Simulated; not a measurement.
# AgI: photoexcited carriers and the lattice, part 2 of 3

Wanted: the softening of AgI under strong photoexcitation. The cell was relaxed beforehand at this level; its volume lies 12.6 % under that of the starting entry.

DFT LDA, scalar-relativistic, plane waves, PAW.

So far. Step 2 (Tight relaxation): Little changed from the start: no atom moved by 0.005 Å and no cell edge by 0.1 %. The relaxed cell has a = 5.899 Å (conventional setting).

## Step 4: Phonons, excited electrons 0 e/cell

Small displacements give forces, and their differences give the force constants; the supercell sets the range that they can have.

Input file input.yaml:

```yaml
crystal:
  lattice:
    - [0.0, 2.9495266806, 2.9495266806]
    - [2.9495266806, 0.0, 2.9495266806]
    - [2.9495266806, 2.9495266806, 0.0]
  atoms:
    - { symbol: Ag, position: [0.0, 0.0, 0.0] }
    - { symbol: I, position: [0.5, 0.5, 0.5] }
kpoints:
  mp_grid: { grid: [10, 10, 10] }
hamiltonian:
  xc: lda
scf:
  occupations: { method: fermi_dirac, width: 0.1 }
  n_extra_bands: 8
output:
  eigenvalues: true
phonons:
  method: fd
  supercell: [2, 2, 2]
  temperatures: { t_max: 1000, t_step: 50 }
  qpath:
    path:
      - [[0.0, 0.0, 0.0], [0.5, 0.0, 0.5], [0.625, 0.25, 0.625]]
      - [[0.375, 0.375, 0.75], [0.0, 0.0, 0.0], [0.5, 0.5, 0.5], [0.5, 0.25, 0.75], [0.5, 0.0, 0.5]]
    npoints: 10
```

Command:

```console
$ dft run input.yaml --threads 4 --pin off --max-ram 8192MiB --backend cpu --events-out ev --progress --plain --runs-dir out
```

Numbers of over 12 decimals in the logs are rounded to 6 here.

Output:

```text
[...]
Crystal: 16 atoms, lattice volume = 410.560 Å³
Basis set: ecut = 420 eV, 7991 PW (Γ)
Bands: 208, of which v1, the nominal top of the filled ones, is band 144 counted from 1 (143 counted from 0)
Symmetry: 384 space group operations
k-points: 10 of 125
[...]
SCF iter   1: F=—  HF=-118513.903858 eV  |F-HF|=—  |Δ(HF+E_count)|=         —  Δρ=9.93e-8  dr2=2.28e-11  ethr=1.00e-12  ⟨swp⟩=3.0  Hψ=4950  notcnv=0
[...]
SCF iter   2: F=-118513.903858 eV  HF=-118513.903858 eV  |F-HF|=7.28e-11  |Δ(HF+E_count)|=  4.37e-11  Δρ=3.80e-8  dr2=1.93e-12  ethr=1.00e-12  ⟨swp⟩=3.1  Hψ=5009  notcnv=0
SCF 1 converged in 2 iterations: F = -118513.903858 eV  dr2 = 1.93e-12
[...]
Crystal: 2 atoms, lattice volume = 51.320 Å³
Basis set: ecut = 420 eV, 965 PW (Γ), exchange–correlation on 60×60×60 points (8 copies of the dense FFT grid, shifted against one another)
Bands: 26, of which v1, the nominal top of the filled ones, is band 18 counted from 1 (17 counted from 0)
Symmetry: 48 space group operations
k-points: 47 of 1000
[...]
SCF iter   2: F=-14814.237983 eV  HF=-14814.237983 eV  |F-HF|=4.55e-11  |Δ(HF+E_count)|=   5.35e-8  Δρ=4.97e-7  dr2=6.35e-11  ethr=1.00e-12  ⟨swp⟩=7.3  Hψ=5677  notcnv=0
SCF 2 converged in 2 iterations: F = -14814.237983 eV  dr2 = 6.35e-11
[...]
k-points: 102 of 1000 (irreducible under 8 space group operations, time reversal used)
[...]
SCF iter   6: F=-14814.236352 eV  HF=-14814.236352 eV  |F-HF|=0.00e0  |Δ(HF+E_count)|=  2.09e-10  Δρ=1.38e-7  dr2=5.35e-12  ethr=1.00e-12  ⟨swp⟩=9.8  Hψ=14664  notcnv=0
SCF 3 converged in 6 iterations: F = -14814.236352 eV  dr2 = 5.35e-12
NSCF: frozen V_eff on 102 k-points
[...]
DFPT response loops at Γ: preconditioner auto → Resta (q_TF=auto, 2.572 Å⁻¹)  ε∞=19.6 (no band partly filled); β = 1.00, the filter's whole step (`scf.mixing.beta` (0.50) is not read by the response loops at its default; to damp them type it under 1.00, their step now; it binds the ground state too); Broyden in place of MSR1
── the response to a field inside a basis, on 10×10×10 k-points: an SCF that follows is theirs, and a resumed run solves both again ──
Bands: 19, of which v1, the nominal top of the filled ones, is band 18 counted from 1 (17 counted from 0)
k-points: 110 of 1000 (irreducible under 12 space group operations)
[...]
Eigensolver: Dense (110 Hₖ)
SCF iter   1: F=—  HF=-14814.232333 eV  |F-HF|=—  |Δ(HF+E_count)|=         —  Δρ=1.98e-4  dr2=2.10e-6  ethr=1.00e-1
[...]
SCF iter   4: F=-14814.232335 eV  HF=-14814.232335 eV  |F-HF|=3.81e-9  |Δ(HF+E_count)|=   1.52e-7  Δρ=4.44e-6  dr2=5.52e-9  ethr=1.36e-9
SCF 1 converged in 4 iterations: F = -14814.232335 eV  dr2 = 5.52e-9
[...]
Symmetry: 8 space group operations
k-points: 18 of 125 (time reversal used)
[...]
SCF iter   7: F=-118513.903852 eV  HF=-118513.903852 eV  |F-HF|=1.46e-11  |Δ(HF+E_count)|=    0.00e0  Δρ=2.00e-8  dr2=1.50e-12  ethr=1.00e-12  ⟨swp⟩=5.1  Hψ=13888  notcnv=0
SCF 2 converged in 7 iterations: F = -118513.903852 eV  dr2 = 1.50e-12
[...]
SCF iter   8: F=-118513.903849 eV  HF=-118513.903849 eV  |F-HF|=4.37e-11  |Δ(HF+E_count)|=  1.46e-11  Δρ=1.80e-8  dr2=1.06e-12  ethr=1.00e-12  ⟨swp⟩=5.0  Hψ=12082  notcnv=0
SCF 3 converged in 8 iterations: F = -118513.903849 eV  dr2 = 1.06e-12
[...]
SCF converged after 2 iterations
Free energy (F): -118513.903858 eV
[...]
Internal energy: -118513.871128 eV  (E = F + TS)
E sigma→0 (E₀):  -118513.887493 eV
Entropy (-TS):   -0.032730 eV (-2.046 meV/atom)
Fermi energy:    11.209660 eV
[...]
--- Band table (eV; the first three rows and the last of 10) ---
  k-point 0: bands = [... 140 lower, 10.9462, 10.9462, 10.9462, 10.9462, 11.1055, 11.1055, 11.1055, 11.8356, ... 60 higher]
  k-point 1: bands = [... 140 lower, 10.6290, 10.6290, 10.7981, 10.7981, 11.5750, 11.5750, 11.5750, 12.5280, ... 60 higher]
  k-point 2: bands = [... 140 lower, 9.9322, 9.9322, 10.4180, 10.4180, 12.5925, 12.5925, 12.5925, 13.6137, ... 60 higher]
  k-point 9: bands = [... 140 lower, 9.9659, 10.1384, 10.4585, 10.4585, 13.3065, 13.5753, 13.8080, 14.2709, ... 60 higher]
--- Phonons: 2 displaced members + reference (amplitude 0.0025 Å, Σ member SCF iterations 15) ---
  symmetry images taken by strict's conditions (phonons.symmetry_images: auto; settled by no image being taken that strict refuses); asymmetry of the core-correction force 5.4e-15 eV/Å at the most on a site, 5.4e-14 eV/Å summed over every site of the supercell
  ASR residual: 1.478e-4 → 0.000e0 eV/Å²; symmetrization residual: 4.226e-5 eV/Å²
  largest component of a force at the reference: 3.2e-28 eV/Å
  ASR residual per site (eV/Å²): 1.44e-5 1.48e-4
  Γ frequencies (cm⁻¹): 0.00 0.00 0.00 75.39 75.39 75.39
  Unit cell's response to a homogeneous field: 3 representative field directions (Σ response iterations 15)
  ε∞ (high-frequency dielectric tensor):
        8.758067     0.000000     0.000000
        0.000000     8.758067    -0.000000
        0.000000    -0.000000     8.758067
  ε⁰ (static dielectric tensor): not given — the deck does not say what the cell's rigid motions are, and on a molecule in a box or a wire the rigid rotations would enter the sum over the modes at Γ. For a crystal or a slab, whose only rigid motions are the translations, set phonons.rigid_motions: translations.
  Born effective charges Z* (e; rows j = field, columns β = displacement):
    site 0:
         1.65721   -0.00000   -0.00000
         0.00000    1.65721   -0.00000
         0.00000   -0.00000    1.65721
    site 1:
        -1.65721    0.00000    0.00000
        -0.00000   -1.65721    0.00000
        -0.00000    0.00000   -1.65721
  Z* charge neutrality: 1.705e-4 e pre-enforcement
  solved inside a basis spanned on the 10×10×10 k-mesh, on 10×10×10 k-points, its susceptibility summed on 14×14×14: ε∞ is read to err by 2.4e-2, Z* by 1.9e-2 e; Z* is corrected for what the basis lacks
  optical modes at Γ without the LO–TO term, one row a degenerate level:
      ω (cm⁻¹)  modes    IR ((D/Å)²/amu)
         75.39      3             3.2600
  optical modes at Γ + LO–TO along q̂ = [1.0000, 0.0000, 0.0000]:
      ω (cm⁻¹)  modes    IR ((D/Å)²/amu)
         75.39      2             2.1733
        104.11      1             1.0867
  optical modes at Γ + LO–TO along q̂ = [0.0000, 1.0000, 0.0000]:
      ω (cm⁻¹)  modes    IR ((D/Å)²/amu)
         75.39      2             2.1733
        104.11      1             1.0867
  optical modes at Γ + LO–TO along q̂ = [0.0000, 0.0000, 1.0000]:
      ω (cm⁻¹)  modes    IR ((D/Å)²/amu)
         75.39      2             2.1733
        104.11      1             1.0867
  density of states and harmonic sums: on the 18×18×18 q-mesh, interpolated from the force constants of a 2×2×2 supercell (with the dipole–dipole term)
  largest difference from the sums on the solved wave vectors: F 3.90e-2 eV, S 7.12e-5 and C_V 3.23e-5 eV/K
  zero-point energy: 0.025389 eV/cell   skipped modes (ω ≤ 0): 3   left out of the sums: 8.57e-5 of the cell's modes: C_V's classical limit lies that fraction below 3 k_B per atom; for a crystal, a wire or a layer, F and S can be off by more, and a phonons.interpolated_qmesh denser along its periods is the remedy for the sampling
```

It took 93 s on 4 threads of Arm Neoverse V2, shared host; peak memory 2.7 GiB; 6.1 min of CPU time.

Numbers from this step:

```
free energy               : -118513.9039 eV
smearing term TS          : 0.03273 eV
supercell atoms           : 16
Γ frequencies             : 0, 0, 0, 75.39, 75.39, 75.39 cm⁻¹ (negative: imaginary), no LO-TO term
ε static absent           : rigid_motions_undeclared
lowest on path            : 0 cm⁻¹
zero point energy         : 0.02539 eV/cell
point group               : m-3m
unstable on mesh          : no
share imaginary           : 0
highest frequency         : 118.9 cm⁻¹
mean frequency            : 68.3 cm⁻¹
Debye temperature moment2 : 138 K, from the second moment of the spectrum
log mean frequency        : 60.5 cm⁻¹
```

LO-TO term included. The phonon branches at the labelled points (cm⁻¹):

```
    point  branch 1  branch 2  branch 3  branch 4  branch 5  branch 6
        Γ         0         0         0        75        75       104
  halfway        24        24        77        86        86        87
        X        33        33        49        97        97       119
  halfway        33        43        49        94        99       117
        U        33        47        61        85       101       111
jump to K        33        47        61        85       101       111
  halfway        26        27        62        76        88       103
        Γ         0         0         0        75        75       104
  halfway        19        19        67        70        70       111
        L        17        17        68        68        94       117
  halfway        34        42        72        73        94       112
        W        44        44        68        77       107       107
  halfway        36        48        48        91       100       115
        X        33        33        49        97        97       119
```

The phonon branches as a text plot (rows in cm⁻¹):

```
    117 |           *****                      ******         ***
    112 |         **     **                 ***      ***    **
    107 |        *         *      ***    ***            ****
    102 |***            **********   ****               *   **
     97 |   *   * ******     **                        *      ***
     92 |    **  *     **      *               ********       *
     87 |      **        **     *                           **
     82 |   ***              *** ***          *
     77 |***   *           **   *   *****    *          ****
     72 |       *          **       **   ****       *****
     67 |    **  *           **  ***        ********     ***
     62 |                 *    ***
     57 |         **     *                 *                *
     52 |   *       *   *         **                         *
     47 |            *******                               ******
     42 |              *    *             *           ******  *
     37 |  *                 **     *                * *    ****
     32 |        ***************                    * *        **
     27 |       *              **        *         ***
     22 |      *                 *                **
     17 | *  **                   ** *     ********
     12 |   *                     ***   * *
      7 |  *                        **  **
      2 |**                          ***
         Γ           X  U|K            Γ         L        W     X
```

Tetrahedra on 18 18 18, mean over bins of 1 cm⁻¹. The phonon density of states by wavenumber; read off at these points:

```
wavenumber (cm⁻¹)  phonon density of states (1/cm⁻¹/cell)
             2.50                                  1.7e-4
             5.00                                  1.0e-3
             7.50                                 0.00246
            10.00                                 0.00488
            12.50                                 0.00777
            15.00                                  0.0119
            17.50                                  0.0188
            20.00                                  0.0404
            22.50                                  0.0498
            25.00                                  0.0534
            27.50                                  0.0595
            30.00                                  0.0713
            32.50                                   0.103
            33.50                                   0.123
            35.00                                  0.0809
            37.50                                  0.0649
            40.00                                  0.0553
            42.50                                  0.0491
            45.00                                  0.0611
            47.50                                  0.0560
            50.00                                  0.0265
            52.50                                  0.0148
            55.00                                  0.0182
            57.50                                  0.0246
            60.00                                  0.0348
            62.50                                  0.0736
            63.50                                  0.0850
            65.00                                  0.0818
            67.50                                  0.0738
            70.00                                  0.0718
            72.50                                  0.0500
            75.00                                  0.0546
            77.50                                  0.0831
            80.00                                  0.0725
            82.50                                  0.0751
            85.00                                  0.0676
            87.50                                  0.0546
            90.00                                  0.0594
            92.50                                  0.0988
            95.00                                  0.0570
            97.50                                  0.0596
           100.00                                  0.0574
           102.50                                  0.0583
           105.00                                  0.0609
           107.50                                  0.0717
           110.00                                  0.0939
           110.50                                  0.0978
           112.50                                  0.0715
           115.00                                  0.0394
           117.50                                 0.00719
```

The highest branch reaches 119 cm⁻¹ on this path, at X. No branch goes imaginary on this path.

## Step 5: Self-consistent run, excited carriers

input.yaml, the sections that differ from step 4:

```yaml
scf:
  occupations: { method: fermi_dirac, width: 0.1, conduction_electrons: 0.02 }
  n_extra_bands: 8
output:
  forces: true
  stress: true
  eigenvalues: true
  populations: true
# crystal, kpoints, hamiltonian: as in step 4
# phonons: removed
```

Output:

```text
[...]
Crystal: 2 atoms, lattice volume = 51.320 Å³
Basis set: ecut = 420 eV, 965 PW (Γ)
Bands: 27, of which v1, the nominal top of the filled ones, is band 18 counted from 1 (17 counted from 0)
Symmetry: 48 space group operations
[...]
k-points: 47 of 1000
[...]
k-point 2: bands = [... 14 lower, 7.2880, 8.0319, 9.9261, 9.9261, 13.6111, 17.1330, 17.8875, 17.8875, ... 5 higher]
  k-point 46: bands = [... 14 lower, 7.7294, 7.8164, 7.9540, 8.4907, 13.5871, 17.2475, 17.2618, 18.4895, ... 5 higher]
--- Löwdin populations: 2 sites ---
  site symbol       q [e]
     0     Ag     18.5764
     1      I     17.2871
  spilling = 0.003794 (of n_electrons = 36.000000)
[key lines of the parts left out:]
SCF converged after 7 iterations
Free energy (F): -14814.234969 eV
Fermi energy:    11.260169 (holes 11.079190, electrons 11.441148) eV
P = ⅓ Tr σ = -0.1371 GPa (-1.371 kbar)
```

Elapsed: 0.98 s, on 4 threads; peak memory 0.34 GiB; 3.3 s of CPU time.

## Step 6: Phonons, excited electrons 0.02 e/cell

input.yaml, the sections that differ from step 5:

```yaml
output:
  eigenvalues: true
phonons:
  method: fd
  supercell: [2, 2, 2]
  temperatures: { t_max: 1000, t_step: 50 }
  qpath:
    path:
      - [[0.0, 0.0, 0.0], [0.5, 0.0, 0.5], [0.625, 0.25, 0.625]]
      - [[0.375, 0.375, 0.75], [0.0, 0.0, 0.0], [0.5, 0.5, 0.5], [0.5, 0.25, 0.75], [0.5, 0.0, 0.5]]
    npoints: 10
# crystal, kpoints, hamiltonian, scf: as in step 5
```

Output:

```text
[...]
Crystal: 2 atoms, lattice volume = 51.320 Å³
Basis set: ecut = 420 eV, 965 PW (Γ)
Bands: 27, of which v1, the nominal top of the filled ones, is band 18 counted from 1 (17 counted from 0)
Symmetry: 48 space group operations
k-points: 47 of 1000
[...]
SCF iter   1: F=—  HF=-14814.881581 eV  |F-HF|=—  |Δ(HF+E_count)|=         —  Δρ=4.85e-2  dr2=1.85e0  ethr=3.10e-3  ⟨swp⟩=6.1  Hψ=5954  notcnv=0  defer=37
[...]
k-point 9: bands = [... 14 lower, -43.5287, -43.5287, -43.5286, -43.5286, -43.5286, -43.5285, -43.5284, -43.5284, ... 194 higher]
[...]
ASR residual: 3.363e-4 → 0.000e0 eV/Å²; symmetrization residual: 1.728e-5 eV/Å²
  largest component of a force at the reference: 1.6e-28 eV/Å
  ASR residual per site (eV/Å²): 3.36e-4 1.87e-4
  Γ frequencies (cm⁻¹): 0.00 0.00 0.00 77.18 77.18 77.18
[...]
[key lines of the parts left out:]
SCF converged after 2 iterations
Free energy (F): -118513.879755 eV
Fermi energy:    11.260191 (holes 11.079221, electrons 11.441162) eV
```

The job ended after 69 s (4 threads; peak memory 2.7 GiB).

No LO-TO term. Phonon branches along the path, in cm⁻¹:

```
    point  branch 1  branch 2  branch 3  branch 4  branch 5  branch 6
        Γ         0         0         0        77        77        77
  halfway        28        28        67        85        88        88
        X        34        34        50        98        98       120
  halfway        35        44        51        95       100       118
        U        38        51        62        86       103       113
jump to K        38        51        62        86       103       113
  halfway        32        35        64        77        91        94
        Γ         0         0         0        77        77        77
  halfway        26        26        69        73        73        97
        L        36        36        69        69        95       116
  halfway        43        48        73        73        96       113
        W        47        47        69        79       109       109
  halfway        39        49        51        92       101       116
        X        34        34        50        98        98       120
```

The phonon branches as a text plot (rows in cm⁻¹):

```
    118 |           *****                       ****          ***
    113 |         **     **                    *    *****  ***
    108 |        *         *                  *          ***
    103 |               *******              *          *   ***
     98 |       * ******     ***            *         **       **
     93 |       **     **       *          *   *******        *
     88 |      *         **      ***      *   *             **
     83 |   ****             ***  ***    *                 *
     78 |***               **   *   *******  *          ***
     73 |   ***            **     ***      ****     *****
     68 |    ***             **  *          *  *****     ***
     63 |       *         *    **
     58 |        *       *                 *                *
     53 |   *     *********       **                         ****
     48 |                  **                        ********
     43 |              *   *****          *        *****    ***
     38 |  *          * ***    *    *           *****         **
     33 |       ********        *        *    **               **
     28 |      *                 *          **
     23 |    **                   **       *
     18 | * *                     ** *  * *
     13 |  *                        *    *
      8 | *                          *  *
      3 |*                            **
         Γ           X  U|K            Γ         L        W     X
```

The highest branch reaches 120 cm⁻¹ on this path, at X. No branch goes imaginary on this path.

## Step 7: Self-consistent run, excited carriers

input.yaml, the sections that differ from step 6:

```yaml
scf:
  occupations: { method: fermi_dirac, width: 0.1, conduction_electrons: 0.08 }
  n_extra_bands: 8
output:
  forces: true
  stress: true
  eigenvalues: true
  populations: true
# crystal, kpoints, hamiltonian: as in step 6
# phonons: removed
```

Output:

```text
[...]
Crystal: 2 atoms, lattice volume = 51.320 Å³
Basis set: ecut = 420 eV, 965 PW (Γ)
Bands: 27, of which v1, the nominal top of the filled ones, is band 18 counted from 1 (17 counted from 0)
Symmetry: 48 space group operations
[...]
k-points: 47 of 1000
[...]
k-point 2: bands = [... 14 lower, 7.2766, 8.0163, 9.9007, 9.9007, 13.6002, 17.1281, 17.8839, 17.8839, ... 5 higher]
  k-point 46: bands = [... 14 lower, 7.7116, 7.8025, 7.9380, 8.4774, 13.5770, 17.2402, 17.2577, 18.4797, ... 5 higher]
--- Löwdin populations: 2 sites ---
  site symbol       q [e]
     0     Ag     18.6053
     1      I     17.2574
  spilling = 0.003812 (of n_electrons = 36.000000)
[key lines of the parts left out:]
SCF converged after 8 iterations
Free energy (F): -14814.193484 eV
Fermi energy:    11.385251 (holes 10.879259, electrons 11.891243) eV
P = ⅓ Tr σ = -0.5018 GPa (-5.018 kbar)
```

It took 0.99 s on 4 threads; peak memory 0.34 GiB; 3.4 s of CPU time.

(Continued in part 3 of 3.)

[Launcher and loader lines and one remark on files are left out of these logs.]

[Logs are printed without paths, hosts, clocks, repeated set-up lines and the standing remarks that a program may print on its own settings, such as how far it seeks lower states.]

[Hosts, paths, dates, database ids (printed as entryN), source tags and the programs' standing remarks are cut or masked in the printed files.]
